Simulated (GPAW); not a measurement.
# Cu2Se (Fm-3m): the Se K absorption edge, part 2 of 3

Aim: the dependence of the Se K near-edge features of Cu2Se (Fm-3m) on volume.

GPAW 26.7.0; X-ray absorption from dipole matrix elements to empty bands, plane-wave PAW LDA.

So far. Step 2 (The field without a hole): The mesh shows no gap, so the system is treated as a metal and the core electron is put at the Fermi level (neutral cell).

## Step 4: Spectrum with XCH, Se atom 1

The holes are 5.8 Å apart. In GPAW the data set carries the hole's charge, so charge=0 means a charged cell and charge=-1 a neutral one. The excited electron is kept in the cell, where it fills the lowest empty states and screens the hole. After the field has converged, empty bands are computed with the density fixed and the dipole matrix elements are summed.

The absorber has 8 Cu at 2.51 Å (cubic, site symmetry m-3m).

xas.py reads:

```python
import numpy as np
from ase import Atoms
from ase.parallel import parprint, paropen
from gpaw import GPAW, PW, FermiDirac, Mixer, MixerDif, setup_paths
from gpaw.test import gen
setup_paths.insert(0, '.')
gen('Se', name='fch1s', xcname='LDA', corehole=(1, 0, 1), write_xml=True)
from gpaw.mpi import world
world.barrier()

atoms = Atoms('Se4Cu8',
    cell=[[0, -5.802018, 0],
     [-5.802018, 0, 0],
     [0, 0, -5.802018]],
    scaled_positions=[[0, 0, 0],
     [0.5, 0, 0.5],
     [0, 0.5, 0.5],
     [0.5, 0.5, 0],
     [0.75, 0.75, 0.75],
     [0.25, 0.75, 0.25],
     [0.75, 0.25, 0.25],
     [0.25, 0.25, 0.75],
     [0.25, 0.25, 0.25],
     [0.75, 0.25, 0.75],
     [0.25, 0.75, 0.75],
     [0.75, 0.75, 0.25]],
    pbc=True)
atoms.calc = calc = GPAW(legacy_gpaw=True, mode=PW(430), xc='LDA', setups={0: 'fch1s'},
    kpts={'size': (4, 4, 4), 'gamma': True}, occupations=FermiDirac(0.1),
    charge=-1, mixer=Mixer(0.1, 5, 50), maxiter=150,
    convergence={'density': 0.0001}, txt='scf.txt')
energy = atoms.get_potential_energy() + calc.get_reference_energy()
ef = calc.get_fermi_level()
out = dict(energy=energy, fermi=ef, forces=atoms.get_forces().tolist())
parprint(f'all-electron energy {energy:.4f} eV, Fermi level {ef:.4f} eV')
ev = np.array([[calc.get_eigenvalues(k, s) for k in range(len(calc.get_ibz_k_points()))] for s in range(calc.get_number_of_spins())])
out['homo'], out['lumo'], out['counts'] = ev[ev < ef].max(), ev[ev > ef].min(), sorted(set((ev < ef).sum((0, 2)).tolist()))
out['filled'] = (ev[:, 0] < ef).sum(1).tolist()

from ase.units import Ha
from gpaw.xas import dipole_matrix_elements
nb = int(calc.get_number_of_electrons() / 2) + 119
top, nb = nb, nb + 8 + nb // 12
nscf = calc.fixed_density(kpts={'size': (5, 5, 5), 'gamma': True}, nbands=nb,
    convergence={'bands': top, 'eigenstates': 1e-5}, maxiter=60, txt='nscf.txt')
cell = atoms.cell.array
ops = [cell.T @ U.T @ np.linalg.inv(cell.T) for U in nscf.wfs.kd.symmetry.op_scc]
E = np.arange(-6, 34, 0.1)
fwhm = np.interp(E, [4, 25], [2.33, 3.5])
Y, X, zero, highest = 0, 0, 1e9, 1e9
for spin in range(nscf.get_number_of_spins()):
    wfs = nscf.wfs
    A = dipole_matrix_elements(wfs.setups[0])
    eps = np.zeros((wfs.kd.nibzkpts, nb))
    d = np.zeros((3, A.shape[1], wfs.kd.nibzkpts, nb), complex)
    for kpt in wfs.kpt_u:
        if kpt.s == spin and 0 in kpt.P_ani:
            eps[kpt.k] = kpt.eps_n * Ha
            d[:, :, kpt.k] = (kpt.weight * wfs.nspins / 2) ** 0.5 * np.inner(A, kpt.P_ani[0])
    world.sum(eps)
    world.sum(d)
    T = np.einsum('amkn,bmkn->abkn', d, d.conj()).real
    T = sum(np.einsum('ai,ijkn,bj->abkn', R, T, R) for R in ops) / len(ops)
    empty = eps > ef
    zero, highest = min(zero, eps[empty].min()), min(highest, eps[:, top - 1].min())
    lines = [(eps, T, empty)] if spin == 0 else lines + [(eps, T, empty)]
for eps, T, empty in lines:
    f = np.einsum('aakn->akn', T).reshape(3, -1)
    x = eps.ravel() - zero
    w = np.interp(x, E, fwhm) / 2.35482
    g = np.exp(-0.5 * ((E[:, None] - x) / w) ** 2) / (w * (2 * np.pi) ** 0.5)
    Y = Y + (f * empty.ravel()) @ g.T
    X = X + (f * ~empty.ravel()) @ g.T
out.update(E=E.round(2).tolist(), xas=Y.tolist(), xes=X.tolist(), zero=zero, valid=highest - zero, nk=len(eps), nb=nb)
for i in range(0, len(E), 10):
    parprint(f'{E[i]:7.2f}', *(f'{v:10.3e}' for v in Y[:, i]))
import json
with paropen('out.json', 'w') as f:
    json.dump(out, f)
```

Started as:

```console
OMP_NUM_THREADS=1 mpirun -n 2 gpaw python xas.py
```

Numbers of over 12 decimals in the logs are rounded to 6 here.

Log:

```text
Input parameters:
  charge: -1
  convergence: {density: 0.0001}
  kpts: {gamma: True,
         size: (4, 4, 4)}
  maxiter: 150
  mixer: {backend: pulay,
          beta: 0.1,
          method: separate,
          nmaxold: 5,
          weight: 50}
  mode: {ecut: 430.0,
         name: pw}
  occupations: {fixmagmom: False,
                name: fermi-dirac,
                width: 0.1}
  setups: {0: fch1s}

Initialize ...

[... PAW data sets ...]

Reference energy: -610996.288390  # eV

Spin-paired calculation

[... convergence settings ...]
Symmetries present (total): 48
  [... symmetry matrices ...]

64 k-points: 4 x 4 x 4 Monkhorst-Pack grid + [1/8,1/8,1/8]
10 k-points in the irreducible part of the Brillouin zone
       k-points in crystal coordinates                weights
   0:     0.00000000    0.00000000    0.00000000          1/64
   1:     0.25000000    0.00000000    0.00000000          6/64
   2:     0.25000000    0.25000000    0.00000000         12/64
   3:     0.25000000    0.25000000    0.25000000          8/64
   4:     0.50000000    0.00000000    0.00000000          3/64
   5:     0.50000000    0.25000000    0.00000000         12/64
   6:     0.50000000    0.25000000    0.25000000         12/64
   7:     0.50000000    0.50000000    0.00000000          3/64
   8:     0.50000000    0.50000000    0.25000000          6/64
   9:     0.50000000    0.50000000    0.50000000          1/64

Wave functions: Plane wave expansion
  Cutoff energy: 430.000 eV
  Number of coefficients (min, max): 3911, 3977
  Pulay-stress correction: 0.000000 eV/Ang^3 (de/decut=0.000000)
  Using FFTW library
  Wavefunction extrapolation:
    Improved wavefunction reuse through dual PAW basis

Occupation numbers: Fermi-Dirac:
  width: 0.1000  # eV

Eigensolver
   Davidson(niter=2)

Densities:
  Coarse grid: 28*28*28 grid
  Fine grid: 56*56*56 grid
  Total Charge: 0.000000

Density mixing:
  Method: separate
  Backend: pulay
  Linear mixing parameter: 0.1
  old densities: 5
  Width of damping distribution: 1.1
  Damping of long wavelength oscillations: 50

[... Hamiltonian set-up ...]
Number of atoms: 12
Number of atomic orbitals: 88
Number of bands in calculation: 72
Number of valence electrons: 113
Bands to converge: occupied

... initialized

Initializing position-dependent things.

Density initialized from atomic densities
Creating initial wave functions:
  72 bands from LCAO basis set

                     Se
            Se
         Cu     Cu
             Se
       Cu      Cu
                   Se
         Cu     Cu
       Cu      Cu

Atomic positions and initial magnetic moments

Positions:
   0 Se     0.000000    0.000000    0.000000    ( 0.0000,  0.0000,  0.0000)
   1 Se     0.000000   -2.901009   -2.901009    ( 0.0000,  0.0000,  0.0000)
   2 Se    -2.901009    0.000000   -2.901009    ( 0.0000,  0.0000,  0.0000)
   3 Se    -2.901009   -2.901009    0.000000    ( 0.0000,  0.0000,  0.0000)
   4 Cu    -4.351514   -4.351514   -4.351514    ( 0.0000,  0.0000,  0.0000)
   5 Cu    -4.351514   -1.450505   -1.450505    ( 0.0000,  0.0000,  0.0000)
   6 Cu    -1.450505   -4.351514   -1.450505    ( 0.0000,  0.0000,  0.0000)
   7 Cu    -1.450505   -1.450505   -4.351514    ( 0.0000,  0.0000,  0.0000)
   8 Cu    -1.450505   -1.450505   -1.450505    ( 0.0000,  0.0000,  0.0000)
   9 Cu    -1.450505   -4.351514   -4.351514    ( 0.0000,  0.0000,  0.0000)
  10 Cu    -4.351514   -1.450505   -4.351514    ( 0.0000,  0.0000,  0.0000)
  11 Cu    -4.351514   -4.351514   -1.450505    ( 0.0000,  0.0000,  0.0000)

Unit cell:
           periodic     x           y           z      points  spacing
  1. axis:    yes    0.000000   -5.802018    0.000000    28     0.2072
  2. axis:    yes   -5.802018    0.000000    0.000000    28     0.2072
  3. axis:    yes    0.000000    0.000000   -5.802018    28     0.2072

  Lengths:   5.802018   5.802018   5.802018
  Angles:   90.000000  90.000000  90.000000

Effective grid spacing dv^(1/3) = 0.2072

iter:   1   -68.652381
iter:   2   -64.157706   -1.05  -1.24
iter:   3   -61.952552   -0.77  -1.40
iter:   4   -61.946224   -2.09  -1.69
iter:   5   -61.881821   -2.53  -1.74
iter:   6   -61.834724   -1.43  -1.95
iter:   7   -61.683700   -2.70  -2.10
iter:   8   -61.681429   -3.49  -2.95
iter:   9   -61.681511c  -4.80  -3.17
iter:  10   -61.681386c  -4.63  -3.40
iter:  11   -61.681380c  -5.84  -3.93
iter:  12   -61.681374c  -6.37  -3.95
iter:  13   -61.681406c  -5.70  -4.09c
iter:  14   -61.681373c  -5.85  -3.99
iter:  15   -61.681375c  -6.57  -4.48c
iter:  16   -61.681373c  -7.12  -4.60c
iter:  17   -61.681373c  -8.00c -5.03c

Converged after 17 iterations.

Dipole moment: (0.000000, 0.000000, -0.000000) |e|*Ang

Energy contributions relative to reference atoms: (reference = -610996.288390)

Kinetic:         +4.296831
Potential:      -14.149116
External:        +0.000000
XC:             -52.263173
Entropy (-ST):   -0.059329
Local:           +0.463749
SIC:             +0.000000
--------------------------
Free energy:    -61.711038
Extrapolated:   -61.681373

Showing only first 2 kpts
 Kpt  Band  Eigenvalues  Occupancy
  0    54      6.94252    1.99649
  0    55      6.94252    1.99649
  0    56      6.94252    1.99649
  0    57      8.31893    0.00120

  1    54      6.53456    1.99994
  1    55      6.53456    1.99994
  1    56      7.44219    1.58750
[...]
Fermi level: 7.57695

No gap
No difference between direct/indirect transitions

Forces in eV/Ang:
  0 Se    0.00000    0.00000    0.00000
  1 Se   -0.00000    0.00000    0.00000
  2 Se    0.00000   -0.00000    0.00000
  3 Se    0.00000    0.00000   -0.00000
  4 Cu    0.25695    0.25695    0.25695
  5 Cu    0.25695   -0.25695   -0.25695
  6 Cu   -0.25695    0.25695   -0.25695
  7 Cu   -0.25695   -0.25695    0.25695
  8 Cu   -0.25695   -0.25695   -0.25695
  9 Cu   -0.25695    0.25695    0.25695
 10 Cu    0.25695   -0.25695    0.25695
 11 Cu    0.25695    0.25695   -0.25695
Scalar-relativistic atomic LDA calculation for Se (Selenium, Z=34)
Core hole in 1s state (1s occupation: 1.0)
600 radial gridpoints.
|------------------------------------------------|
|------------------------------------------------|
[... the atom generator's iteration count ...]

Energy contributions:
-------------------------
Kinetic:    +1992.176532
XC:           -74.936171
Potential:  -3877.301897
-------------------------
Total:      -1960.061536

state      eigenvalue         ekin         rmax
-----------------------------------------------
1s^1.0 :  -473.814066   594.491378        0.029
2s^2.0 :   -62.777713   119.273514        0.162
2p^6.0 :   -56.419235   117.661311        0.128
3s^2.0 :    -8.945456    28.579454        0.490
3p^6.0 :    -6.765340    26.386029        0.482
3d^10.0:    -2.900021    21.587394        0.429
4s^2.0 :    -1.105925     4.504829        1.414
4p^4.0 :    -0.649487     3.202895        1.619
-----------------------------------------------
(units: Bohr and Hartree)

Generating PAW setup
Kinetic energy of the core from tauc = 1992.701229521997
Cutoffs:
rc(s)=1.600
rc(p)=1.900
rc(d)=1.600
rc(vbar)=1.440
rc(comp)=1.600
rc(nct)=1.900

Kinetic energy of the core states: 1970.355293
Charge: 1.0
Core electrons: 27.0
Valence electrons: 6.0
Pseudo-core charge: 0.688517
Shape function alpha=3.906
Pseudo-electron charge 7.123653
state    eigenvalue         norm
--------------------------------
4s(2) :    -1.105925     1.147115
*s    :    -0.105925
4p(4) :    -0.649487     1.035227
*p    :     0.350513
*d    :     0.000000
--------------------------------

Diagonalizing with gridspacing h=0.050

state   all-electron     PAW
-------------------------------
4s:      -1.105925    -1.106630
4p:      -0.649487    -0.650084
*d:                   -0.134651
*f:                   -0.017877
-------------------------------
all-electron energy -611057.9698 eV, Fermi level 7.5770 eV
[...]
31.00  9.204e-08  9.204e-08  9.204e-08
  32.00  8.850e-08  8.850e-08  8.850e-08
  33.00  8.311e-08  8.311e-08  8.311e-08
```

Run time: 2.6 min. Hardware: 2 MPI ranks of Arm Neoverse V1, shared host; peak memory 0.39 GiB.

The Se K spectrum, Se atom 1, excited-electron core hole (neutral cell) (energy from the lowest empty level; intensity scaled to a mean of 1 over the first 20 eV):

| E (eV) | intensity |
| --- | --- |
| -2.0 | 0.02 |
| -1.0 | 0.13 |
| 0.0 | 0.44 |
| 1.0 | 0.81 |
| 2.0 | 1.22 |
| 3.0 | 1.70 |
| 4.0 | 1.95 |
| 5.0 | 1.83 |
| 6.0 | 1.48 |
| 7.0 | 1.07 |
| 8.0 | 0.79 |
| 9.0 | 0.62 |
| 10.0 | 0.57 |
| 11.0 | 0.72 |
| 12.0 | 0.91 |
| 13.0 | 0.98 |
| 14.0 | 0.94 |
| 15.0 | 0.83 |
| 16.0 | 0.73 |
| 17.0 | 0.71 |
| 18.0 | 0.72 |
| 19.0 | 0.73 |
| 20.0 | 0.75 |
| 21.0 | 0.78 |
| 22.0 | 0.80 |
| 23.0 | 0.83 |
| 24.0 | 0.84 |
| 25.0 | 0.80 |
| 26.0 | 0.72 |
| 27.0 | 0.68 |
| 28.0 | 0.72 |
| 29.0 | 0.81 |
| 30.0 | 0.89 |
| 31.0 | 0.92 |

Main maxima below 30 eV (height): 4.2 eV (1.95), 13.2 eV (0.98) and 23.8 eV (0.84). A K edge sees empty p states on the absorber.

The energy difference (zero at 12672 eV) isn't read as a photon energy: for so heavy an absorber the terms left out (the hole's spin, the functional's error) amount to tens of eV or more.

## Step 5: Supercell without a hole, the energy reference

The cell and mesh change for the next run, so it gets a reference energy of its own.

The cell differs from the one that the last finished run ended in (a 5.802 → 5.622 Å, b 5.802 → 5.622 Å, c 5.802 → 5.622 Å).

scf.py reads:

```python
import numpy as np
from ase import Atoms
from ase.parallel import parprint, paropen
from gpaw import GPAW, PW, FermiDirac, Mixer, MixerDif, setup_paths
from gpaw.test import gen
setup_paths.insert(0, '.')
gen('Se', name='nch1s', xcname='LDA', corehole=(1, 0, 0), write_xml=True)
from gpaw.mpi import world
world.barrier()

atoms = Atoms('Se4Cu8',
    cell=[[0, -5.62245778, 0],
     [-5.62245778, 0, 0],
     [0, 0, -5.62245778]],
    scaled_positions=[[0, 0, 0],
     [0.5, 0, 0.5],
     [0, 0.5, 0.5],
     [0.5, 0.5, 0],
     [0.75, 0.75, 0.75],
     [0.25, 0.75, 0.25],
     [0.75, 0.25, 0.25],
     [0.25, 0.25, 0.75],
     [0.25, 0.25, 0.25],
     [0.75, 0.25, 0.75],
     [0.25, 0.75, 0.75],
     [0.75, 0.75, 0.25]],
    pbc=True)
atoms.calc = calc = GPAW(legacy_gpaw=True, mode=PW(430), xc='LDA', setups={0: 'nch1s'},
    kpts={'size': (5, 5, 5), 'gamma': True}, occupations=FermiDirac(0.1),
    charge=0, mixer=Mixer(0.1, 5, 50), maxiter=150,
    convergence={'density': 0.0001}, txt='scf.txt')
energy = atoms.get_potential_energy() + calc.get_reference_energy()
ef = calc.get_fermi_level()
out = dict(energy=energy, fermi=ef, forces=atoms.get_forces().tolist())
parprint(f'all-electron energy {energy:.4f} eV, Fermi level {ef:.4f} eV')
ev = np.array([[calc.get_eigenvalues(k, s) for k in range(len(calc.get_ibz_k_points()))] for s in range(calc.get_number_of_spins())])
out['homo'], out['lumo'], out['counts'] = ev[ev < ef].max(), ev[ev > ef].min(), sorted(set((ev < ef).sum((0, 2)).tolist()))
out['filled'] = (ev[:, 0] < ef).sum(1).tolist()
import json
with paropen('out.json', 'w') as f:
    json.dump(out, f)
```

Started as:

```console
OMP_NUM_THREADS=1 mpirun -n 2 gpaw python scf.py
```

Log:

```text
Input parameters:
  convergence: {density: 0.0001}
  kpts: {gamma: True,
         size: (5, 5, 5)}
  maxiter: 150
  mixer: {backend: pulay,
          beta: 0.1,
          method: separate,
          nmaxold: 5,
          weight: 50}
  mode: {ecut: 430.0,
         name: pw}
  occupations: {fixmagmom: False,
                name: fermi-dirac,
                width: 0.1}
  setups: {0: nch1s}

Initialize ...

[...]
4s(2) :    -0.642093     1.095786
*s    :     0.357907
4p(4) :    -0.244602     1.027373
*p    :     0.755398
*d    :     0.000000
--------------------------------

Diagonalizing with gridspacing h=0.050

state   all-electron     PAW
-------------------------------
4s:      -0.642093    -0.642657
4p:      -0.244602    -0.244988
*d:                    0.040490
*f:                    0.073581
-------------------------------
all-electron energy -623730.3991 eV, Fermi level 8.4891 eV
[key lines of the parts left out:]
Converged after 16 iterations.
Dipole moment: (-0.000000, 0.000000, 0.000000) |e|*Ang
Free energy:    -52.943671
Fermi level: 8.48914
```

The job ended after 45 s (2 MPI ranks; peak memory 0.26 GiB).

Reference energy: -623730.399 eV with the cores included.

## Step 6: Spectrum with XCH, Se atom 1

Shorter bonds are expected to push antibonding states and scattering resonances up, and longer ones down; the cell is scaled to test that.

Changed against the first core-hole run: volume scale from 1 to 0.91; the field's mesh follows (4×4×4 to 5×5×5).

xas.py, as its differences from that of step 4:

```diff
@@ -11,5 +11,5 @@
 atoms = Atoms('Se4Cu8',
-    cell=[[0, -5.802018, 0],
-     [-5.802018, 0, 0],
-     [0, 0, -5.802018]],
+    cell=[[0, -5.62245778, 0],
+     [-5.62245778, 0, 0],
+     [0, 0, -5.62245778]],
     scaled_positions=[[0, 0, 0],
@@ -28,3 +28,3 @@
 atoms.calc = calc = GPAW(legacy_gpaw=True, mode=PW(430), xc='LDA', setups={0: 'fch1s'},
-    kpts={'size': (4, 4, 4), 'gamma': True}, occupations=FermiDirac(0.1),
+    kpts={'size': (5, 5, 5), 'gamma': True}, occupations=FermiDirac(0.1),
     charge=-1, mixer=Mixer(0.1, 5, 50), maxiter=150,
@@ -41,3 +41,3 @@
 from gpaw.xas import dipole_matrix_elements
-nb = int(calc.get_number_of_electrons() / 2) + 119
+nb = int(calc.get_number_of_electrons() / 2) + 109
 top, nb = nb, nb + 8 + nb // 12
```

Started as:

```console
OMP_NUM_THREADS=1 mpirun -n 2 gpaw python xas.py
```

Log:

```text
Input parameters:
  charge: -1
  convergence: {density: 0.0001}
  kpts: {gamma: True,
         size: (5, 5, 5)}
  maxiter: 150
  mixer: {backend: pulay,
          beta: 0.1,
          method: separate,
          nmaxold: 5,
          weight: 50}
  mode: {ecut: 430.0,
         name: pw}
  occupations: {fixmagmom: False,
                name: fermi-dirac,
                width: 0.1}
  setups: {0: fch1s}

Initialize ...

[...]
*p    :     0.350513
*d    :     0.000000
--------------------------------

Diagonalizing with gridspacing h=0.050

state   all-electron     PAW
-------------------------------
4s:      -1.105925    -1.106630
4p:      -0.649487    -0.650084
*d:                   -0.134651
*f:                   -0.017877
-------------------------------
all-electron energy -611057.8574 eV, Fermi level 9.0493 eV
[...]
32.00  9.403e-08  9.403e-08  9.403e-08
  33.00  9.271e-08  9.271e-08  9.271e-08
[key lines of the parts left out:]
Converged after 18 iterations.
Dipole moment: (0.000000, 0.000000, 0.000000) |e|*Ang
Free energy:    -61.601744
Fermi level: 9.04928
```

It took 2.3 min on 2 MPI ranks; peak memory 0.37 GiB; 4.5 min of CPU time.

| E (eV) | first run | this run |
| --- | --- | --- |
| -2.0 | 0.02 | 0.02 |
| -1.0 | 0.13 | 0.12 |
| 0.0 | 0.44 | 0.41 |
| 1.0 | 0.81 | 0.78 |
| 2.0 | 1.22 | 1.23 |
| 3.0 | 1.70 | 1.67 |
| 4.0 | 1.95 | 1.84 |
| 5.0 | 1.83 | 1.78 |
| 6.0 | 1.48 | 1.54 |
| 7.0 | 1.07 | 1.16 |
| 8.0 | 0.79 | 0.86 |
| 9.0 | 0.62 | 0.67 |
| 10.0 | 0.57 | 0.58 |
| 11.0 | 0.72 | 0.67 |
| 12.0 | 0.91 | 0.85 |
| 13.0 | 0.98 | 0.95 |
| 14.0 | 0.94 | 0.96 |
| 15.0 | 0.83 | 0.90 |
| 16.0 | 0.73 | 0.78 |
| 17.0 | 0.71 | 0.70 |
| 18.0 | 0.72 | 0.69 |
| 19.0 | 0.73 | 0.70 |
| 20.0 | 0.75 | 0.71 |
| 21.0 | 0.78 | 0.74 |
| 22.0 | 0.80 | 0.77 |
| 23.0 | 0.83 | 0.80 |
| 24.0 | 0.84 | 0.85 |
| 25.0 | 0.80 | 0.87 |
| 26.0 | 0.72 | 0.83 |
| 27.0 | 0.68 | 0.75 |
| 28.0 | 0.72 | 0.68 |
| 29.0 | 0.81 | 0.68 |
| 30.0 | 0.89 | 0.76 |

The scaled spectrum changes by 6 % r.m.s. The highest intensity below 24 eV goes from 4.2 eV (1.95) to 4.2 eV (1.84).

The photon energy of the zero moves by +0.40 eV.

## Step 7: Supercell without a hole, the energy reference

The cell changes for the next run, so it gets a reference energy of its own.

The cell differs from the one that the last finished run ended in (a 5.622 → 5.684 Å, b 5.622 → 5.684 Å, c 5.622 → 5.684 Å).

scf.py, as its differences from that of step 5:

```diff
@@ -11,5 +11,5 @@
 atoms = Atoms('Se4Cu8',
-    cell=[[0, -5.62245778, 0],
-     [-5.62245778, 0, 0],
-     [0, 0, -5.62245778]],
+    cell=[[0, -5.68357624, 0],
+     [-5.68357624, 0, 0],
+     [0, 0, -5.68357624]],
     scaled_positions=[[0, 0, 0],
```

Started as:

```console
OMP_NUM_THREADS=1 mpirun -n 2 gpaw python scf.py
```

Log:

```text
Input parameters:
  convergence: {density: 0.0001}
  kpts: {gamma: True,
         size: (5, 5, 5)}
  maxiter: 150
  mixer: {backend: pulay,
          beta: 0.1,
          method: separate,
          nmaxold: 5,
          weight: 50}
  mode: {ecut: 430.0,
         name: pw}
  occupations: {fixmagmom: False,
                name: fermi-dirac,
                width: 0.1}
  setups: {0: nch1s}

Initialize ...

[...]
4s(2) :    -0.642093     1.095786
*s    :     0.357907
4p(4) :    -0.244602     1.027373
*p    :     0.755398
*d    :     0.000000
--------------------------------

Diagonalizing with gridspacing h=0.050

state   all-electron     PAW
-------------------------------
4s:      -0.642093    -0.642657
4p:      -0.244602    -0.244988
*d:                    0.040490
*f:                    0.073581
-------------------------------
all-electron energy -623730.4206 eV, Fermi level 7.9978 eV
[key lines of the parts left out:]
Converged after 18 iterations.
Dipole moment: (0.000000, 0.000000, 0.000000) |e|*Ang
Free energy:    -52.967253
Fermi level: 7.99777
```

Elapsed: 50 s, on 2 MPI ranks; peak memory 0.27 GiB; 1.7 min of CPU time.

Reference energy: -623730.421 eV with the cores included.

(Continued in part 3 of 3.)

[Banner, clock and machine lines of the logs are left out without a mark of their own.]

[Logs are printed without paths, hosts, clocks, repeated set-up lines and the standing remarks that a program may print on its own settings, such as how far it seeks lower states.]

[Hosts, paths, dates, database ids (printed as entryN), source tags and the programs' standing remarks are cut or masked in the printed files.]

[Lists of maxima count a maximum above −3 eV only where it reaches 4 % of the highest in the window and stands out from its surroundings by 2 % of it (1.5 % where it reaches 55 %); shoulders and weaker maxima are passed over, and of the rest the first, up to two pre-edge ones and the few strongest are named.]
